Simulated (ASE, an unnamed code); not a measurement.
# Convergence of a linear-scaling basis for ThTi2O6 (C2/m) (108 atoms), part 2 of 2

Aim: test how closely localised support functions follow the reference on ThTi2O6 (C2/m) (108 atoms), and at what cost. A setting counts as converged where the r.m.s. difference of forces stays under 1 % of the r.m.s. force.

unnamed code; Kohn-Sham DFT, PBEsol, PAW (set soft_2), plane waves.

The cell: 12 Th, 24 Ti and 72 O. The Brillouin zone is sampled at Γ only, in a cell whose shortest periodic width is 9 Å. No spin–orbit coupling is included.

So far. Step 2 (Plane-wave single point): Mean Löwdin charges: O -0.58, Th +1.15, Ti +1.29 e (they miss 0.33 % of the electrons, so they add up to more than the cell's charge). The largest share in the top eV of filled states is O p (91 % of the projected weight), and in the lowest eV of empty states Ti d (79 % of the projected weight).

## 3. Local order

Bonds and neighbours are counted at the geometry of the runs.

Density 6.08 g/cm³, 12.86 Å³ an atom.

g(r), total and by pair (bins of 0.2 Å):

```tsv
r (Å)	total	O-O	O-Ti	O-Th	Ti-Ti	Ti-Th	Th-Th
1.70	0.18	0.00	0.61	0.00	0.00	0.00	0.00
1.90	2.37	0.00	8.00	0.00	0.00	0.00	0.00
2.10	0.88	0.00	2.96	0.00	0.00	0.00	0.00
2.30	1.37	0.19	0.52	7.65	0.00	0.00	0.00
2.50	0.22	0.28	0.00	0.66	0.00	0.00	0.00
2.70	1.39	3.13	0.00	0.00	0.00	0.00	0.00
2.90	1.60	3.11	0.00	1.47	0.00	0.00	0.00
3.10	0.61	0.52	0.00	0.28	6.90	0.00	0.00
3.30	0.74	1.65	0.00	0.00	0.18	0.00	0.00
3.50	0.60	0.82	0.00	0.00	0.00	4.67	0.00
3.70	0.95	0.24	1.49	0.50	0.68	5.62	1.09
3.90	1.69	1.73	1.70	0.56	2.48	2.88	5.21
4.10	0.63	0.08	1.04	1.83	0.00	0.24	0.00
4.30	0.89	0.00	3.01	0.00	0.00	0.00	0.00
4.50	1.10	0.77	0.96	3.22	0.00	0.00	0.00
4.70	1.38	1.49	1.42	2.05	0.00	0.00	0.00
4.90	1.17	1.07	1.40	1.20	1.92	0.00	0.00
5.10	0.66	1.25	0.35	0.00	0.00	0.00	0.29
5.30	1.37	1.53	0.34	0.86	4.79	3.02	6.33
5.50	1.05	1.39	0.00	1.75	0.13	3.25	0.00
5.70	0.37	0.33	0.74	0.00	0.00	0.00	0.00
5.90	0.79	0.76	1.09	0.92	0.00	0.00	0.00
6.10	1.32	1.62	0.87	2.02	0.62	0.30	0.00
6.30	0.81	0.89	0.85	0.02	1.18	2.07	0.00
6.50	0.86	0.62	1.54	0.01	0.40	2.19	0.18
6.70	1.31	1.39	0.79	1.54	1.70	2.06	4.01
6.90	0.66	0.40	1.34	0.52	0.12	0.00	0.16
7.10	1.44	1.01	1.66	2.24	2.01	0.90	1.70
```

Bonds by pair of elements; cutoffs follow the first minimum of g(r), held within bounds set by covalent radii, and pairs that aren't listed don't count as bonded:

```tsv
pair A-B	cutoff (Å)	bonds	mean length (Å)	spread (Å)	shortest (Å)	B about A	A about B
O-Ti	2.64	144	1.97	0.131	1.78	2	6
O-Th	3.18	96	2.51	0.266	2.29	1.33	8
```

How many atoms have how many bonded neighbours:

```tsv
element	mean	3	4	6	8
O	3.33	48	24	0	0
Th	8	0	0	0	12
Ti	6	0	0	24	0
```

Bond angles, per cent of each kind in bins of 5°:

```tsv
angle (°)	O-Ti-O	O-Th-O	Th-O-Ti	Ti-O-Ti	Th-O-Th
55–60	0.0	14.3	0.0	0.0	0.0
60–65	0.0	2.7	0.0	0.0	0.0
65–70	0.0	4.5	0.0	0.0	0.0
70–75	0.8	7.1	0.0	0.0	0.0
75–80	9.7	0.0	0.0	0.0	0.0
80–85	10.0	0.0	0.0	0.0	0.0
85–90	14.7	14.0	1.2	0.0	0.0
90–95	21.1	14.0	41.7	0.0	0.0
95–100	12.8	0.6	0.0	37.5	0.0
100–105	10.8	0.0	0.0	32.3	0.0
105–110	0.0	6.6	0.0	5.2	91.7
110–115	0.0	5.4	0.6	0.0	8.3
115–120	0.0	3.3	41.7	0.0	0.0
120–125	0.0	13.4	0.6	0.0	0.0
125–130	0.0	0.0	0.0	0.0	0.0
130–135	0.0	0.0	0.0	0.0	0.0
135–140	0.0	0.0	8.3	0.0	0.0
140–145	0.0	0.0	5.9	0.0	0.0
145–150	0.0	0.0	0.0	0.0	0.0
150–155	0.0	0.0	0.0	0.0	0.0
155–160	1.9	0.0	0.0	5.2	0.0
160–165	11.4	0.0	0.0	19.8	0.0
165–170	1.7	0.0	0.0	0.0	0.0
170–175	5.0	0.0	0.0	0.0	0.0
175–180	0.0	14.3	0.0	0.0	0.0
```

Bond angles (no mean is given where the spread exceeds 20°):

```tsv
angle	count	mean (°)	spread (°)
O-Ti-O	360	-	-
O-Th-O	336	-	-
Th-O-Ti	168	109	17
Ti-O-Ti	96	-	-
Th-O-Th	24	108	1.1
```

Bond length by coordination (bonds to H left out):

```tsv
element	coordination	atoms	mean bond length (Å)
O	3	48	2.13
O	4	24	2.26
```

For some of the pairs, g(r) has its first main peak near 2.84 Å (O-O), 1.89 Å (O-Ti), 2.36 Å (O-Th), 3.12 Å (Ti-Ti), 3.61 Å (Ti-Th) and 3.82 Å (Th-Th). With the cutoffs above, 67 % of O atoms have 3, all Th atoms have 8 and all Ti atoms have 6 bonded neighbours.

Local excerpt of 13 atoms (numbers count through the whole input) about Ti21, which bears the longest force; x, y, z are measured from there.

```tsv
atom	x	y	z	distance (Å)	bonds	Löwdin charge (e)	Fx	Fy	Fz (eV/Å)
Ti21	0.00	0.00	0.00	0.00	6	1.29	1.73	-0.69	1.68
O33	-0.62	-0.02	-1.70	1.81	3	-0.49	-0.56	0.51	-1.04
O29	1.81	-0.01	-0.43	1.86	3	-0.58	0.88	0.10	-1.54
O25	-0.27	1.91	0.13	1.93	4	-0.65	-1.28	-0.01	0.11
O97	-0.20	-1.92	0.14	1.93	4	-0.67	-1.55	0.22	0.08
O30	1.06	-0.02	1.82	2.10	3	-0.58	-0.95	0.18	1.29
O28	-1.77	-0.02	1.22	2.14	4	-0.67	1.18	0.55	-0.08
Ti96	-2.07	-1.93	1.35	3.14	6	1.28	-0.77	-0.43	-1.15
Ti24	-2.09	1.91	1.35	3.14	6	1.30	-1.22	-0.05	-0.89
Ti22	2.85	0.01	1.35	3.15	6	1.30	-1.27	-0.55	-0.85
Th92	-1.74	-1.90	-2.38	3.51	8	1.12	-0.90	-0.36	-0.17
Th20	-1.72	1.92	-2.42	3.54	8	1.16	-0.75	-0.05	0.09
O31	-3.11	1.91	-0.44	3.68	3	-0.59	1.37	0.04	-1.00
```

The column of bonds counts only the pairs O-Ti within 2.64 Å, O-Th within 3.18 Å; other neighbours, such as metal atoms beside each other in a compound, aren't counted, and periodic images can show an atom twice.

## 4. Support functions medium

With localised support functions most steps grow linearly with size, though the diagonalisation grows faster unless the density matrix is cut; this run measures error and cost at this size. Besides, the program derives a nominal cutoff of 464 eV for this run, against the reference's 420.

This step: Kohn-Sham DFT, PBEsol, PAW (set soft_2), localised support functions (medium) (unnamed code).

input.yaml

```yaml
crystal:
  lattice:
    - [9.822, 0.0, 0.0]
    - [0.0, 11.472, 0.0]
    - [-6.78784, 0.0, 12.32665]
  atoms:
    [... the 108 atom lines of step 2 ...]
kpoints:
  mp_grid: { grid: [1, 1, 1] }
hamiltonian:
  xc: pbesol
scf:
  occupations: { method: fermi_dirac, width: 0.05 }
  eigensolver: { kind: { support_functions: { accuracy: medium } } }
  max_iter: 150
output:
  forces: true
  eigenvalues: true
```

Started as:

```console
dft run input.yaml --threads 4 --pin off --max-ram 15872MiB --backend cpu --events-out ev --progress --plain --runs-dir out
```

Numbers of over 12 decimals in the logs are rounded to 6 here.

The log of the run:

```text
Warning: scf.eigensolver.kind.support_functions: disabling space-group detection — the functions' gradient is summed over unrotated k-points, so no spatial operation reduces the k-mesh or symmetrises the density; time reversal is kept, so that k and −k are solved as one point where they differ and the mesh holds both, and exact exchange and, on two spinor components, a DFT+U term hold to it where the run has them: [...]
Warning: basis.ecutwfc = 464 eV, auto-derived: no grid that the accuracy of the support functions lays serves the files at the lower one that their records recommend; a deck with other species or settings can derive another value
settings of this run that can trade accuracy for cost: scf.eigensolver.kind.support_functions [...]
[...]
Crystal: 108 atoms, lattice volume = 1388.942 Å³
Basis set: ecut = 464 eV, 31511 PW (Γ), exchange–correlation on 144×180×240 points (8 copies of the dense FFT grid, shifted against one another)
Bands: 519, of which v1, the nominal top of the filled ones, is band 432 counted from 1 (431 counted from 0)
Symmetry: 1 space group operations
k-points: 1
[...]
SCF iter   1: F=—  HF=-256567.148306 eV  |F-HF|=—  |Δ(HF+E_count)|=         —  Δρ=5.73e-2  dr2=5.04e1  ethr=1.00e-1
[...]
SCF iter  11: F=—  HF=-256606.626888 eV  |F-HF|=—  |Δ(HF+E_count)|=   2.34e-3  Δρ=9.96e-6  dr2=3.30e-6  ethr=2.21e-9  κ⁻¹=4.9e-7(r=7)
SCF iter  12: F=-256606.626887 eV  HF=-256606.626888 eV  |F-HF|=4.66e-7  |Δ(HF+E_count)|=   5.05e-8  Δρ=5.34e-6  dr2=1.06e-6  ethr=3.82e-10
SCF 1 converged in 12 iterations: F = -256606.650024 eV  dr2 = 1.06e-6
[...]
SCF converged after 12 iterations
Stability not checked: this state was not tested for a lower state beside it, because the mixer in use, unlike msr1, does not test its closes by its own steps (another_mixer; see scf.mixing.algorithm and scf.lower_state_search)
Free energy (F): -256606.650024 eV
[...]
Internal energy: -256606.650024 eV  (E = F + TS)
E sigma→0 (E₀):  -256606.650024 eV
Fermi energy:    9.980429 eV
[...]
Σ components = -256606.650024   (vs F -256606.650024, Δ=0.00e0)
--- Forces (eV/Å), atoms counted from 1 ---
  atom   1  Th     0.17742633    -0.49531944    -0.27323890
  atom   2  Th     0.03386752     0.21222103    -0.22241720
  atom   3  Ti     1.33758649    -0.17573711     1.48442857
  atom   4  Ti     0.03239522    -0.52682295    -0.55113617
[...]
atom 108  O      1.33150963     0.34277530     1.49806218
  max |Σ_I F_I| component: 3.25e-3 eV/Å
--- Band table (eV) ---
[...]
```

Wall time 4.9 min (4 threads of Arm Neoverse V1, shared host); peak memory 6.1 GiB; 19 min of CPU time.

The program notes that the band table was not solved further than the SCF left it and it switched symmetry off.

Keys that differ from the reference: support_functions.accuracy = "medium" and scf.max_iter = 150.

Forces differ from the reference by 1.4 meV/Å r.m.s., 0.17 % of their size, well within a tolerance of 1 %; the energy by -5.6 meV/atom. It took 4.9 min and 12 cycles; the reference's time can't be set against it, since the two runs asked for unlike analyses.

## 5. All settings compared

Differences are against the plane-wave reference (Kohn-Sham DFT, PBEsol, PAW (set soft_2), plane waves), whose r.m.s. force component is 0.820 eV/Å. Energies are set beside the reference only for runs with its functional, potentials and electron count. Times are for 4 threads of Arm Neoverse V1, shared host. The reference's time includes the DOS, the stress and grids, which some other runs skip.

```tsv
run	Δ force, r.m.s. (meV/Å)	share of r.m.s. force (%)	Δ energy (meV/atom)	Δ gap (eV)	cycles	time	host memory (GiB)
reference	-	-	-	-	12	55 s	2.3
support functions medium	1.39	0.169	-5.60	0	12	4.9 min	6.1
```

## 6. Outcome

```json
{"free energy per atom": "-2375.9819 eV/atom", "density": "6.08 g/cm³", "pressure": "-1.125 GPa", "r.m.s. force component": "0.8199 eV/Å", "gap (highest filled to lowest empty level)": "3.126 eV", "wall time of the 2 DFT runs": "5.8 min"}
```

Against plane waves at 420 eV, the forces differ by 1.4 meV/Å (0.17 %) with support functions medium. At 108 atoms the run with support functions medium takes roughly 5.4 times the time of plane waves (whose run also made extra analyses, so the like-for-like ratio is larger), in 12 SCF cycles against 12. In energy the support functions at preset levels lie below plane waves at 420 eV. Their grid holds more waves than that cutoff, so part of the difference is likely the reference's own basis error.

The highest filled and lowest empty levels differ by 3.13 eV at Γ alone; the mesh holds the band edges only if they fold onto it, so the gap at this level can be narrower or closed. With the cutoffs above, 67 % of O atoms have 3, all Th atoms have 8 and all Ti atoms have 6 bonded neighbours.

Caveats: The geometry starts from published positions, was displaced at random and isn't relaxed at this level: its force components are 0.82 eV/Å r.m.s. The stress is far from hydrostatic: its diagonal is -3.6, -0.9, 1.2 GPa, compression counted positive.

[Logs are printed without paths, hosts, clocks, repeated set-up lines and the standing remarks that a program may print on its own settings, such as how far it seeks lower states.]

[Hosts, paths, dates, database ids (printed as entryN), source tags and the programs' standing remarks are cut or masked in the printed files.]
